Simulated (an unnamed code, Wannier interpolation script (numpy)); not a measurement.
# SnAs: Hall response under strain, part 2 of 2

Aim: follow the Hall conductivities of SnAs as the cell is strained.

unnamed code; PBE, plane waves, spinors with spin–orbit coupling; Wannier interpolation.

So far. Step 6 (The Wannier set): The run wrote the overlaps, projections and energies for the next step. Step 8 (The state with spin–orbit coupling, the unnamed code): The run, held to time reversal, converged; its Fermi energy lies at 11.37 eV on this program's zero.

The database entry behind the starting cell differs from later determinations by our own check (an axis about 0.7 % short against later determinations), so it need not match the best structure at ambient conditions.

### 9. Overlaps and projections

Level of this step: PBE plane-wave DFT on spinors with spin-orbit coupling, PAW potentials; Wannier functions (unnamed code).

The Wannier step is made anew for this run.

Trial orbitals: Sn 5s, Sn 5p, As 4s and As 4p (16 spinor functions). The windows are counted from the Fermi energy of the run before: outer to 14.5 eV above it, frozen to 2.5 eV.

The input, input.yaml:

```yaml
crystal:
  lattice:
    - [0.0, 2.7332724, 3.06774]
    - [2.7332724, 0.0, 3.06774]
    - [2.7332724, 2.7332724, 0.0]
  atoms:
    - { symbol: Sn, position: [0.0, 0.0, 0.0] }
    - { symbol: As, position: [0.5, 0.5, 0.5] }
kpoints:
  mp_grid: { grid: [7, 7, 7] }
scf:
  occupations: { method: fermi_dirac, width: 0.05 }
  n_extra_bands: 9
  max_iter: 120
hamiltonian:
  xc: pbe
magnetization:
  noncollinear: true
  spin_orbit: true
checkpoint:
  read: ck
output:
  wannier:
    kmesh: [4, 4, 4]
    projections:
      - { species: Sn, l: s, shell: 5 }
      - { species: Sn, l: p, shell: 5 }
      - { species: As, l: s, shell: 4 }
      - { species: As, l: p, shell: 4 }
    seedname: w
    disentanglement: { window: [-2.13, 25.88], frozen_window: [-2.13, 13.91] }
```

Run with:

```sh
$ dft run input.yaml --threads 4 --pin off --max-ram 9216MiB --backend cpu --events-out ev --progress --plain --runs-dir out
```

Numbers of over 12 decimals in the logs are rounded to 6 here.

The log of the run:

```text
[...]
Crystal: 2 atoms, lattice volume = 45.837 Å³
Basis set: ecut = 420 eV, 927 PW (Γ)
Bands: 38, of which v1, the nominal top of the filled ones, is band 29 counted from 1 (28 counted from 0)
Symmetry: 16 space group operations + 16 with time reversal
[...]
k-points: 40 of 343
Projection manifold: j_resolved (fully-relativistic pseudo-atomic orbitals)
[...]
k-point 0: bands = [... 25 lower, 9.6439, 9.9928, 9.9928, 11.2217, 11.2217, 14.9127, 14.9127, 16.9295, ... 5 higher]
  k-point 1: bands = [... 25 lower, 9.9314, 10.7111, 10.7111, 11.6767, 11.6767, 13.9991, 13.9991, 16.5662, ... 5 higher]
  k-point 2: bands = [... 25 lower, 10.3073, 10.6401, 10.6401, 12.2811, 12.2811, 12.9662, 12.9662, 14.8070, ... 5 higher]
  k-point 39: bands = [... 25 lower, 5.7667, 8.5370, 8.5370, 9.4677, 9.4677, 15.2467, 15.2467, 18.1876, ... 5 higher]
[key lines of the parts left out:]
SCF converged after 3 iterations
Magnetization: |M| = 0.0000 μB,  M = (+0.0000, +0.0000, +0.0000) μB
Free energy (F): -10882.489704 eV
Fermi energy:    11.366835 eV
```

Wall time 7.1 s (4 threads of Intel Xeon Platinum 8488C (Sapphire Rapids), shared host); peak memory 0.63 GiB.

The run wrote the overlaps, projections and energies for the next step.

### 10. Berry-phase sums

The script again builds its own model from the overlaps and sums it.

The input, berry.in:

```
seed = w
model = projections
fermi_energy = 11.36679
temperature = 300
threads = 4
electrons = 9
meshes = 32 32 32  64 64 64  96 96 96
reduce_mesh = true
outer_window = -2.13 23.73
frozen_window = -2.13 14.16
subspace_iterations = 15
spread_steps = 150
start = atomic
broadening = 0.2
bands_file = bands.tsv
path = 0 0 0  -0 0.5 0.5  0.25 0.75 0.5  0 0.5 0  0 0 0  0.5 0.5 0
check_window = 1.5
```

Run with:

```sh
$ python berry.py berry.in
```

The log of the run:

```text
Wannier interpolation of Berry-phase quantities

 bands 50, functions 16, k-points 64 (4 4 4), neighbours 10
 states in the outer window: 20 to 28; frozen: 10 to 14
 subspace: Omega_I = 23.3147 A^2 after 15 iterations; least singular value of the projections 9.72e-12; spread descent 116 steps; share on the trial orbitals 0.9915
 total spread 34.4303 A^2
   n      centre (A)                     spread (A^2)
   1    0.0000    0.0000    0.0000     1.5462
   2    0.0000    0.0000    0.0000     1.5463
   3    0.0000    0.0000    0.0000     2.6390
   4    0.0000    0.0000    0.0000     2.6392
   5    0.0000    0.0000    0.0000     2.6836
   6    0.0000    0.0000    0.0003     2.6858
[...]
sums are averaged over 32 operations of the point group (16 with time reversal)
 Fermi level of the model for 9 electrons at 300 K: 11.4186 eV (+52 meV from the typed one)

 bands on the path within 1.5 eV of the Fermi level: miss against the run's own, r.m.s. 66.5 meV, largest 335 meV (420 levels)
 model ready after 5 s

 anomalous Hall conductivity at the Fermi level (S/cm)
   mesh            T = 0: yz          zx          xy    |  T: yz          zx          xy       seconds   points summed
   32   32   32          0.0         0.0         0.0  |         0.0         0.0         0.0       4.2     32768
   64   64   64          0.0         0.0         0.0  |         0.0         0.0         0.0       2.8     22336
   96   96   96          0.0         0.0         0.0  |         0.0         0.0         0.0       9.5     68032
 mesh 32 32 32: spin Hall z:xy x:yz y:zx      94.1     157.0     167.0; orbital   -1084.8   -1036.0    -919.1; Nernst   0.000   0.000   0.000
 mesh 64 64 64: spin Hall z:xy x:yz y:zx      93.9     158.4     167.9; orbital   -1085.4   -1038.1    -919.4; Nernst   0.000   0.000   0.000
 mesh 96 96 96: spin Hall z:xy x:yz y:zx      94.1     158.0     167.6; orbital   -1084.9   -1037.9    -918.9; Nernst   0.000   0.000   0.000
 largest part removed by the averaging on the shifted mesh 32 32 32 (noise of model and mesh): ahc 3, shc 3, ohc 2

 at the Fermi level, T = 300 K: states below 9.000, density of states 0.785 /eV a cell
[...]
plasma energies xx yy zz (eV):    9.078    9.078    6.685
[...]
spin Hall conductivity ((hbar/e) S/cm); rows current, columns field
   x         0.0        0.0        0.0
             0.0        0.0      158.0
             0.0     -167.6        0.0
   y         0.0        0.0     -158.0
             0.0        0.0        0.0
           167.6        0.0        0.0
   z         0.0       94.1        0.0
           -94.1        0.0        0.0
             0.0        0.0        0.0
 orbital (atom-centred) Hall conductivity ((hbar/e) S/cm); rows current, columns field
   x         0.0        0.0        0.0
             0.0        0.0    -1037.9
             0.0      918.9        0.0
   y         0.0        0.0     1037.9
             0.0        0.0        0.0
          -918.9        0.0        0.0
   z         0.0    -1084.9        0.0
          1084.9        0.0        0.0
             0.0        0.0        0.0
[...]
done after 21 s
```

The job ended after 22 s (4 threads; peak memory 0.18 GiB).

The model misses the run's bands near the Fermi energy by more than 50 meV r.m.s. or 400 meV, so its sums are not taken as properties.

This step gave:

```
least singular value of the projections            : 9.72e-12
miss along the path near the Fermi energy, r.m.s.  : 0.06645 eV
miss along the path near the Fermi energy, largest : 0.3351 eV
```

### 11. What came out

```json
{"comparison": "none obtained"}
```

**Reading.** Fewer than two runs gave values that stand (unstrained: the model's Fermi energy moved too far, axial strain +0.040: the model's Fermi energy moved too far and axial strain +0.080: the model missed its limits), so the series gives no comparison.

[Logs and program files are shortened in this print: banners, set-up blocks, solver, clock and traceback lines can be left out without a mark of their own.]

[Logs are printed without paths, hosts, clocks, repeated set-up lines and the standing remarks that a program may print on its own settings, such as how far it seeks lower states.]

[Hosts, paths, dates, database ids (printed as entryN), source tags and the programs' standing remarks are cut or masked in the printed files.]

[Where a cell is said to come from a database of computed structures, the database is the Materials Project.]

[Lattice constants of own cells that a recipe calls measured were typed without a cited source.]
